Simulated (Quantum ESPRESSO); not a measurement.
**GaP (F-43m): functionals and potentials for phonons**

How much do the vibrations of GaP (F-43m) move from one level of theory to another?

Method: DFT LDA, scalar-relativistic, plane waves, PseudoDojo norm-conserving pseudopotentials, in Quantum ESPRESSO 7.5.

**What experiment says.**

“Temperature dependence of the optical phonon reflection band in GaP” (2021, arxiv:2105.06662) quotes from earlier work for GaP, zinc blende (literature value (Refs. 34, 36)): static dielectric constant (static dielectric constant (paper prints symbol eps_inf but compares …) 11.147 [Literature value printed with the symbol eps_inf, but compared with the static constant …]; Raman mode (TO at Gamma) 367.3 cm⁻¹ at 300 K; infrared mode (TO at Gamma) 366.3 ± 0.3 cm⁻¹ at 300 K.

Most raw output is cut from this account.

## 1. Set-up

It takes space group F-43m (No. 216, cubic). The conventional cell has a = 5.451 Å, b = 5.451 Å, c = 5.451 Å, α = 90.00°, β = 90.00°, γ = 90.00°. Nearest to Ga lie 4 P at 2.36 Å. Nearest to P lie 4 Ga at 2.36 Å. Farther neighbours are not listed.

Coordinates:

```
Ga P
1.0
    -2.72525    0.00000    2.72525
     0.00000    2.72525    2.72525
    -2.72525    2.72525    0.00000
Ga P
1 1
Direct
  0.00000 0.00000 0.00000
  0.25000 0.25000 0.25000
```

## 2. A first look

A cheap run with smearing and empty bands tells whether the crystal has a gap, which decides between fixed occupations and smearing later on.

Input file probe.in:

```
&CONTROL
  calculation = 'scf'
  prefix      = 'x'
  outdir      = './tmp'
  pseudo_dir  = './pseudo'
  tprnfor     = .true.
  tstress     = .true.
  verbosity   = 'high'
/
&SYSTEM
  ibrav       = 2
  celldm(1)   = 10.29995224
  nat         = 2
  ntyp        = 2
  ecutwfc     = 80.0
  occupations = 'smearing'
  smearing    = 'gaussian'
  degauss     = 0.01
/
&ELECTRONS
  conv_thr         = 1.0d-07
  mixing_beta      = 0.7
  electron_maxstep = 100
/
ATOMIC_SPECIES
 Ga     69.7230  Ga.upf
 P      30.9738  P.upf
ATOMIC_POSITIONS crystal
 Ga     0.000000000   0.000000000   0.000000000
 P      0.250000000   0.250000000   0.250000000
K_POINTS automatic
 6 6 6 0 0 0
```

On the command line:

```
$ OMP_NUM_THREADS=1 mpirun -n 4 pw.x -nk 4 -in probe.in > probe.out
```

The job ended after 3.6 s (4 MPI ranks of Arm Neoverse V1, shared host).

Numbers from this step:

```yaml
volume_per_atom: 20.24 Å³
pressure: -2.908 GPa
gap_on_the_k_mesh: 1.498 eV
```

A gap of 1.5 eV opens on this mesh, so the crystal is taken as an insulator; the start stands at -2.9 GPa.

## 3. Relaxation

The relaxation runs at a cutoff a fifth above that of the response, since stress converges more slowly with the basis than frequencies do. Forces and stress are brought to rest with tight thresholds.

Input file relax.in:

```
&CONTROL
  calculation   = 'vc-relax'
  prefix        = 'x'
  outdir        = './tmp'
  pseudo_dir    = './pseudo'
  tprnfor       = .true.
  tstress       = .true.
  forc_conv_thr = 2.0d-05
  etot_conv_thr = 1.0d-07
  nstep         = 40
/
&SYSTEM
  ibrav       = 2
  celldm(1)   = 10.29995224
  nat         = 2
  ntyp        = 2
  ecutwfc     = 96
  occupations = 'fixed'
  nbnd        = 11
/
&ELECTRONS
  conv_thr         = 1.0d-11
  mixing_beta      = 0.7
  electron_maxstep = 100
/
&IONS
/
&CELL
  press_conv_thr = 0.2
/
ATOMIC_SPECIES
 Ga     69.7230  Ga.upf
 P      30.9738  P.upf
ATOMIC_POSITIONS crystal
 Ga     0.000000000   0.000000000   0.000000000
 P      0.250000000   0.250000000   0.250000000
K_POINTS automatic
 10 10 10 0 0 0
```

On the command line:

```
$ OMP_NUM_THREADS=1 mpirun -n 4 pw.x -nk 4 -in relax.in > relax.out
```

Elapsed: 59 s, on 4 MPI ranks.

Relaxation path:

| step | energy less that of the first step (eV) | largest force (eV/Å) | pressure (GPa) | volume (Å³) |
| --- | --- | --- | --- | --- |
| 1 | 0.0000 | 0.0000 | -2.91 | 40.48 |
| 2 | -0.0087 | 0.0000 | -1.73 | 39.88 |
| 3 | -0.0130 | 0.0000 | 0.11 | 39.04 |
| 4 | -0.0130 | 0.0000 | 0.00 | 39.09 |
| 5 | -0.0130 | 0.0000 | 0.00 | 39.09 |
| 6 | -0.0130 | 0.0000 | 0.00 | 39.09 |

| conventional cell, symmetrised | before | after | change |
| --- | --- | --- | --- |
| a (Å) | 5.451 | 5.387 | -1.2 % |
| b (Å) | 5.451 | 5.387 | -1.2 % |
| c (Å) | 5.451 | 5.387 | -1.2 % |
| volume (Å³/atom) | 20.24 | 19.55 | -3.4 % |

The relaxed structure:

```cif
data_structure
_symmetry_space_group_name_H-M 'P 1'
_symmetry_Int_Tables_number 1
_cell_length_a 3.8095
_cell_length_b 3.8095
_cell_length_c 3.8095
_cell_angle_alpha 60.000
_cell_angle_beta 60.000
_cell_angle_gamma 60.000
_cell_volume 39.09
loop_
_atom_site_label
_atom_site_type_symbol
_atom_site_fract_x
_atom_site_fract_y
_atom_site_fract_z
_atom_site_occupancy
Ga1 Ga 0.00000 0.00000 0.00000 1
P2 P 0.25000 0.25000 0.25000 1
```

The last row of the table of steps is pw.x's closing run on a basis chosen anew for the final cell, so its energy can jump.

Numbers from this step:

* volume per atom: 19.55 Å³
* pressure: -0.002 GPa
* gap on the k-mesh: 1.406 eV

The volume changes by -3.4 % from the cell with which this run began.

## 4. Ground state

Perturbation theory inherits every error of the wavefunctions, so the threshold is set near the limit of the arithmetic. With a gap, occupations are fixed, which also allows the response to an electric field.

Input file scf.in:

```
&CONTROL
  calculation = 'scf'
  prefix      = 'x'
  outdir      = './tmp'
  pseudo_dir  = './pseudo'
  tprnfor     = .true.
  tstress     = .true.
/
&SYSTEM
  ibrav       = 2
  celldm(1)   = 10.18089484
  nat         = 2
  ntyp        = 2
  ecutwfc     = 80.0
  occupations = 'fixed'
  nbnd        = 11
/
&ELECTRONS
  conv_thr         = 1.0d-12
  mixing_beta      = 0.7
  electron_maxstep = 100
/
ATOMIC_SPECIES
 Ga     69.7230  Ga.upf
 P      30.9738  P.upf
ATOMIC_POSITIONS crystal
 Ga     0.000000000   0.000000000   0.000000000
 P      0.250000000   0.250000000   0.250000000
K_POINTS automatic
 12 12 12 0 0 0
```

On the command line:

```
$ OMP_NUM_THREADS=1 mpirun -n 4 pw.x -nk 4 -in scf.in > scf.out
```

It took 15 s on 4 MPI ranks; 61 s of CPU time.

Numbers from this step:

| Item | Value |
| --- | --- |
| pressure | -0.02700 GPa |
| gap on the k-mesh | 1.393 eV |

The cell stands at -0.027 GPa, close enough for phonons.

## 5. Zone-centre response

At q = 0 one unit cell holds all displacements; symmetry groups them into irreducible representations that are solved one by one. The response to a field gives ε∞ and the Born charges, which polar modes need.

Input file ph.in:

```
phonons
&INPUTPH
  prefix = 'x'
  outdir = './tmp'
  fildyn = 'g.dyn'
  tr2_ph = 1.0d-18
  epsil  = .true.
/
0.000000000000 0.000000000000 0.000000000000
```

On the command line:

```
$ OMP_NUM_THREADS=1 mpirun -n 4 ph.x -nk 4 -in ph.in > ph.out
```

It took 7.6 min on 4 MPI ranks.

This step gave:

| Quantity | Value |
| --- | --- |
| miss of the charge sum rule | 0.01061 e |
| largest acoustic frequency at the zone centre before the sum rule | -2.87 cm⁻¹ |
| highest optical zone-centre mode (no LO-TO term) | 365.1 cm⁻¹ |
| lowest optical zone-centre mode | 365.1 cm⁻¹ |
| mean high-frequency dielectric constant | 10.79 |
| largest Born charge in size (third of the trace) | 2.056 e |

Born charge (rows field, columns displacement), before the sum rule (e), principal values of the symmetric part by kind of site:

| atom | atoms with these values | low | middle | high | mean |
| --- | --- | --- | --- | --- | --- |
| Ga1 | 1 | 2.05 | 2.05 | 2.05 | 2.05 |
| P2 | 1 | -2.06 | -2.06 | -2.06 | -2.06 |

In full for P2:

```
-2.06  0.00  0.00
 0.00 -2.06  0.00
 0.00  0.00 -2.06
```

High-frequency dielectric tensor:

```
10.79  0.00  0.00
 0.00 10.79  0.00
 0.00  0.00 10.79
```

The acoustic modes at Γ come out as far as 2.9 cm⁻¹ from zero, where they should vanish, a small numerical error; the Born charges miss their sum rule by 0.011 e, which is good.

## 6. Zone-centre analysis

A rigid shift of the crystal must cost nothing, but grids and finite bases break this; the acoustic sum rule is imposed before the matrix is diagonalised again. With Born charges the intensities follow, and the static dielectric tensor.

Input file dynmat.in:

```
&INPUT
  fildyn = 'g.dyn'
  asr    = 'simple'
  fileig = 'dynmat.eig'
  lperm  = .true.
/
```

On the command line:

```
$ dynmat.x -in dynmat.in > dynmat.out
```

Wall time 0.46 s (1 thread).

Read from the output:

| Item | Value |
| --- | --- |
| mean static dielectric constant | 12.64 |

Unit eigenvectors of the mass-weighted matrix after the sum rule; no LO-TO term. The modes at Γ (shares of kinetic energy by element, %):

| mode | frequency (cm⁻¹) | symmetry | Ga % | P % |
| --- | --- | --- | --- | --- |
| 1 | 0.0 | acoustic | 69 | 31 |
| 2 | 0.0 | acoustic | 69 | 31 |
| 3 | 0.0 | acoustic | 69 | 31 |
| 4 | 365.1 | T2 | 31 | 69 |
| 5 | 365.1 | T2 | 31 | 69 |
| 6 | 365.1 | T2 | 31 | 69 |

Displacements in mode 6 (365.1 cm⁻¹), the largest set to 1:
```
Ga1  0.01 -0.12 -0.44
P2  -0.02  0.26  1.00
```

Degenerate modes summed, no LO-TO term. Infrared lines, with heights relative to the strongest:

| position (cm⁻¹) | lines merged | label | IR intensity, relative |
| --- | --- | --- | --- |
| 365 | 3 | T2 | 100 |

Static dielectric tensor (ions relaxed, fixed cell):

```
12.64  0.00  0.00
 0.00 12.64  0.00
 0.00  0.00 12.64
```

The rule moves no optical mode by more than 0.1 cm⁻¹.

## 7. The LO-TO splitting (1 0 0)

A longitudinal polar mode sets up a macroscopic field that stiffens it; the term hangs on the direction from which q goes to zero.

Input file dynmat.in:

```
&INPUT
  fildyn = 'g.dyn'
  asr    = 'simple'
  fileig = 'dynmat.eig'
  q(1)   = 1.0
  q(2)   = 0.0
  q(3)   = 0.0
/
```

On the command line:

```
$ dynmat.x -in dynmat.in > dynmat.out
```

Wall time 0.45 s (1 thread).

This step gave:

```yaml
highest_mode_moved_by_the_lo_to_term: 395.2 cm⁻¹
```

Zone-centre frequencies as printed; negative means imaginary. Modes:

| mode | frequency (cm⁻¹) |
| --- | --- |
| 1 | 0 |
| 2 | 0 |
| 3 | 0 |
| 4 | 365.1 |
| 5 | 365.1 |
| 6 | 395.2 |

The field moves one mode, from 365 to 395 cm⁻¹; the others stay.

## 8. Relaxing the cell and atoms, PBE, PseudoDojo NC

Each level has its own equilibrium cell, and frequencies belong to that cell.

The potential files change with the level, under the same file names as before.

This step: DFT PBE, scalar-relativistic, plane waves, PseudoDojo norm-conserving pseudopotentials (Quantum ESPRESSO 7.5).

Edit relax.in of step 3 so:

```diff
@@ -13,3 +13,3 @@
   ibrav       = 2
-  celldm(1)   = 10.29995224
+  celldm(1)   = 10.18089484
   nat         = 2
```

On the command line:

```
$ OMP_NUM_THREADS=1 mpirun -n 4 pw.x -nk 4 -in relax.in > relax.out
```

Run time: 65 s. Hardware: 4 MPI ranks; 4.3 min of CPU time.

Step by step:

| step | energy less that of the first step (eV) | largest force (eV/Å) | pressure (GPa) | volume (Å³) |
| --- | --- | --- | --- | --- |
| 1 | 0.0000 | 0.0000 | 5.93 | 39.09 |
| 2 | -0.0331 | 0.0000 | 3.04 | 40.29 |
| 3 | -0.0467 | 0.0000 | 0.30 | 41.62 |
| 4 | -0.0468 | 0.0000 | 0.02 | 41.77 |
| 5 | -0.0468 | 0.0000 | 0.00 | 41.78 |
| 6 | -0.0469 | 0.0000 | 0.00 | 41.78 |

| conventional cell, symmetrised | before | after | change |
| --- | --- | --- | --- |
| a (Å) | 5.387 | 5.508 | +2.2 % |
| b (Å) | 5.387 | 5.508 | +2.2 % |
| c (Å) | 5.387 | 5.508 | +2.2 % |
| volume (Å³/atom) | 19.55 | 20.89 | +6.9 % |

Final coordinates:

```
CELL_PARAMETERS angstrom
-2.75418 0.00000 2.75418
0.00000 2.75418 2.75418
-2.75418 2.75418 0.00000
ATOMIC_POSITIONS crystal
Ga 0.00000 0.00000 0.00000
P 0.25000 0.25000 0.25000
```

Numbers from this step:

```
volume per atom   : 20.89 Å³
pressure          : 0.001 GPa
gap on the k-mesh : 1.559 eV
```

The volume changes by +6.9 % from the cell with which this run began.

## 9. Ground state, PBE, PseudoDojo NC

Edit scf.in of step 4 so:

```diff
@@ -10,3 +10,3 @@
   ibrav       = 2
-  celldm(1)   = 10.18089484
+  celldm(1)   = 10.409299
   nat         = 2
```

On the command line:

```
$ OMP_NUM_THREADS=1 mpirun -n 4 pw.x -nk 4 -in scf.in > scf.out
```

Run time: 18 s. Hardware: 4 MPI ranks.

Numbers from this step:

```yaml
pressure: -0.021 GPa
```

## 10. Linear response at Γ, PBE, PseudoDojo NC

It starts from a fresh copy of the ground state of step 9.

ph.in is that of step 5.

On the command line:

```
$ OMP_NUM_THREADS=1 mpirun -n 4 ph.x -nk 4 -in ph.in > ph.out
```

Elapsed: 8.1 min, on 4 MPI ranks.

Read from the output:

```
miss of the charge sum rule                                       : 0.01039 e
largest acoustic frequency at the zone centre before the sum rule : 3.06 cm⁻¹
highest optical zone-centre mode (no LO-TO term)                  : 344.8 cm⁻¹
lowest optical zone-centre mode                                   : 344.8 cm⁻¹
mean high-frequency dielectric constant                           : 10.85
largest Born charge in size (third of the trace)                  : 2.210 e
```

Born charge (rows field, columns displacement), before the sum rule (e), principal values of the symmetric part by kind of site:

| atom | atoms with these values | low | middle | high | mean |
| --- | --- | --- | --- | --- | --- |
| Ga1 | 1 | 2.20 | 2.20 | 2.20 | 2.20 |
| P2 | 1 | -2.21 | -2.21 | -2.21 | -2.21 |

In full for P2:

```
-2.21  0.00  0.00
 0.00 -2.21  0.00
 0.00  0.00 -2.21
```

The acoustic modes at Γ come out as far as 3.1 cm⁻¹ from zero, where they should vanish, a small numerical error; the Born charges miss their sum rule by 0.010 e, which is good.

## 11. Zone-centre analysis, PBE, PseudoDojo NC

Input file dynmat.in:

```
&INPUT
  fildyn = 'g.dyn'
  asr    = 'simple'
  fileig = 'dynmat.eig'
  lperm  = .true.
/
```

On the command line:

```
$ dynmat.x -in dynmat.in > dynmat.out
```

It took 0.45 s on 1 thread.

Numbers from this step:

```yaml
mean_static_dielectric_constant: 13.10
```

Unit eigenvectors of the mass-weighted matrix after the sum rule; no LO-TO term. The modes at Γ (shares of kinetic energy by element, %):

| mode | frequency (cm⁻¹) | symmetry | Ga % | P % |
| --- | --- | --- | --- | --- |
| 1 | 0.0 | acoustic | 69 | 31 |
| 2 | 0.0 | acoustic | 69 | 31 |
| 3 | 0.0 | acoustic | 69 | 31 |
| 4 | 344.8 | T2 | 31 | 69 |
| 5 | 344.8 | T2 | 31 | 69 |
| 6 | 344.8 | T2 | 31 | 69 |

With PBE and PseudoDojo NC the highest optical mode lies at 345 cm⁻¹, -5.6 % from the first level, in a cell 6.9 % larger.

## 12. Check by a frozen phonon, PBE, PseudoDojo NC

The atoms are moved along one mode, by 0.015 Å at most in any Cartesian component, and the restoring forces give its frequency without the response code: a check of the response kernel of this functional.

Input file frozen.in:

```
&CONTROL
  calculation = 'scf'
  prefix      = 'x'
  outdir      = './tmp'
  pseudo_dir  = './pseudo'
  tprnfor     = .true.
/
&SYSTEM
  ibrav       = 2
  celldm(1)   = 10.409299
  nat         = 2
  ntyp        = 2
  ecutwfc     = 80.0
  occupations = 'fixed'
  nbnd        = 11
/
&ELECTRONS
  conv_thr         = 1.0d-11
  mixing_beta      = 0.7
  electron_maxstep = 100
/
ATOMIC_SPECIES
 Ga     69.7230  Ga.upf
 P      30.9738  P.upf
ATOMIC_POSITIONS crystal
 Ga     0.001209713  -0.001209713   0.001209713
 P      0.247276868   0.252723132   0.247276868
K_POINTS automatic
 12 12 12 0 0 0
```

On the command line:

```
$ OMP_NUM_THREADS=1 mpirun -n 4 pw.x -nk 4 -in frozen.in > frozen.out
```

The job ended after 66 s (4 MPI ranks).

Numbers from this step:

```yaml
gap_on_the_k_mesh: 1.487 eV
frequency_from_the_forces: 344.7 cm⁻¹
frequency_from_linear_response: 344.8 cm⁻¹
```

The forces give 344.7 cm⁻¹ against 344.8 cm⁻¹ from linear response after the sum rule.

## 13. Relaxing the cell and atoms, PBE+D3(BJ), GBRV ultrasoft

The potential files change with the level, under the same file names as before.

This step: DFT PBE+D3(BJ), scalar-relativistic, plane waves, GBRV ultrasoft pseudopotentials (Quantum ESPRESSO 7.5).

Edit relax.in of step 8 so:

```diff
@@ -12,9 +12,13 @@
 &SYSTEM
-  ibrav       = 2
-  celldm(1)   = 10.18089484
-  nat         = 2
-  ntyp        = 2
-  ecutwfc     = 96
-  occupations = 'fixed'
-  nbnd        = 11
+  ibrav           = 2
+  celldm(1)       = 10.18089484
+  nat             = 2
+  ntyp            = 2
+  ecutwfc         = 54
+  ecutrho         = 324.0
+  occupations     = 'fixed'
+  nbnd            = 14
+  vdw_corr        = 'grimme-d3'
+  dftd3_version   = 4
+  dftd3_threebody = .false.
 /
```

On the command line:

```
$ OMP_NUM_THREADS=1 mpirun -n 4 pw.x -nk 4 -in relax.in > relax.out
```

Elapsed: 50 s, on 4 MPI ranks; 3.3 min of CPU time.

Relaxation path:

| step | energy less that of the first step (eV) | largest force (eV/Å) | pressure (GPa) | volume (Å³) |
| --- | --- | --- | --- | --- |
| 1 | 0.0000 | 0.0000 | 2.88 | 39.09 |
| 2 | -0.0079 | 0.0000 | 1.51 | 39.67 |
| 3 | -0.0110 | 0.0000 | 0.10 | 40.31 |
| 4 | -0.0110 | 0.0000 | 0.00 | 40.35 |
| 5 | -0.0110 | 0.0000 | 0.00 | 40.36 |
| 6 | -0.0115 | 0.0000 | 0.02 | 40.36 |

| conventional cell, symmetrised | before | after | change |
| --- | --- | --- | --- |
| a (Å) | 5.387 | 5.445 | +1.1 % |
| b (Å) | 5.387 | 5.445 | +1.1 % |
| c (Å) | 5.387 | 5.445 | +1.1 % |
| volume (Å³/atom) | 19.55 | 20.18 | +3.2 % |

The relaxed structure:

```
CELL_PARAMETERS angstrom
-2.72244 0.00000 2.72244
0.00000 2.72244 2.72244
-2.72244 2.72244 0.00000
ATOMIC_POSITIONS crystal
Ga 0.00000 0.00000 0.00000
P 0.25000 0.25000 0.25000
```

Read from the output:

```
volume per atom   : 20.18 Å³
pressure          : 0.02 GPa
gap on the k-mesh : 1.604 eV
```

The volume changes by +3.2 % from the cell with which this run began.

## 14. Self-consistent run for the response, PBE+D3(BJ), GBRV ultrasoft

Edit scf.in of step 9 so:

```diff
@@ -9,9 +9,13 @@
 &SYSTEM
-  ibrav       = 2
-  celldm(1)   = 10.409299
-  nat         = 2
-  ntyp        = 2
-  ecutwfc     = 80.0
-  occupations = 'fixed'
-  nbnd        = 11
+  ibrav           = 2
+  celldm(1)       = 10.28931579
+  nat             = 2
+  ntyp            = 2
+  ecutwfc         = 45.0
+  ecutrho         = 270.0
+  occupations     = 'fixed'
+  nbnd            = 14
+  vdw_corr        = 'grimme-d3'
+  dftd3_version   = 4
+  dftd3_threebody = .false.
 /
```

On the command line:

```
$ OMP_NUM_THREADS=1 mpirun -n 4 pw.x -nk 4 -in scf.in > scf.out
```

Elapsed: 11 s, on 4 MPI ranks.

Numbers from this step:

```
pressure          : -0.403 GPa
gap on the k-mesh : 1.592 eV
```

## 15. Hessian of the dispersion term, PBE+D3(BJ), GBRV ultrasoft

The dispersion term is no part of the electronic response, so its second derivatives are made apart and read by ph.x.

Input file d3hess.in:

```
&INPUT
  prefix = 'x'
  outdir = './tmp'
  step   = 0.001
/
```

On the command line:

```
$ d3hess.x -in d3hess.in > d3hess.out
```

It took 2 s on 1 thread.

## 16. Linear response at Γ, PBE+D3(BJ), GBRV ultrasoft

It starts from a fresh copy of the ground state of step 14.

ph.in is that of step 10.

On the command line:

```
$ OMP_NUM_THREADS=1 mpirun -n 4 ph.x -nk 4 -in ph.in > ph.out
```

It took 3.4 min on 4 MPI ranks; 14 min of CPU time.

Numbers from this step:

```
miss of the charge sum rule                                       : 3.90e-4 e
largest acoustic frequency at the zone centre before the sum rule : 3.85 cm⁻¹
highest optical zone-centre mode (no LO-TO term)                  : 358.6 cm⁻¹
lowest optical zone-centre mode                                   : 358.6 cm⁻¹
mean high-frequency dielectric constant                           : 10.43
largest Born charge in size (third of the trace)                  : 2.159 e
```

Born charge (rows field, columns displacement), before the sum rule (e), principal values of the symmetric part by kind of site:

| atom | atoms with these values | low | middle | high | mean |
| --- | --- | --- | --- | --- | --- |
| Ga1 | 1 | 2.16 | 2.16 | 2.16 | 2.16 |
| P2 | 1 | -2.16 | -2.16 | -2.16 | -2.16 |

In full for Ga1:

```
2.16 0.00 0.00
0.00 2.16 0.00
0.00 0.00 2.16
```

The acoustic modes at Γ come out as far as 3.9 cm⁻¹ from zero, where they should vanish, a small numerical error; the Born charges miss their sum rule by 3.9e-4 e, which is good.

## 17. Zone-centre analysis, PBE+D3(BJ), GBRV ultrasoft

dynmat.in is that of step 11.

On the command line:

```
$ dynmat.x -in dynmat.in > dynmat.out
```

Run time: 0.45 s. Hardware: 1 thread.

Read from the output:

```
mean static dielectric constant : 12.50
```

Unit eigenvectors of the mass-weighted matrix after the sum rule; no LO-TO term. Modes at Γ, with each element's share of the kinetic energy:

| mode | frequency (cm⁻¹) | symmetry | Ga % | P % |
| --- | --- | --- | --- | --- |
| 1 | 0.0 | acoustic | 69 | 31 |
| 2 | 0.0 | acoustic | 69 | 31 |
| 3 | 0.0 | acoustic | 69 | 31 |
| 4 | 358.6 | T2 | 31 | 69 |
| 5 | 358.6 | T2 | 31 | 69 |
| 6 | 358.6 | T2 | 31 | 69 |

With PBE+D3(BJ) and GBRV ultrasoft the highest optical mode lies at 359 cm⁻¹, -1.8 % from the first level, in a cell 3.2 % larger.

[end of part 1 of 2]

[Host names and launcher messages were left out of these logs when they were recorded.]

[Logs are printed without paths, hosts, clocks, repeated set-up lines and the standing remarks that a program may print on its own settings, such as how far it seeks lower states.]

[Hosts, paths, dates, database ids (printed as entryN), source tags and the programs' standing remarks are cut or masked in the printed files.]
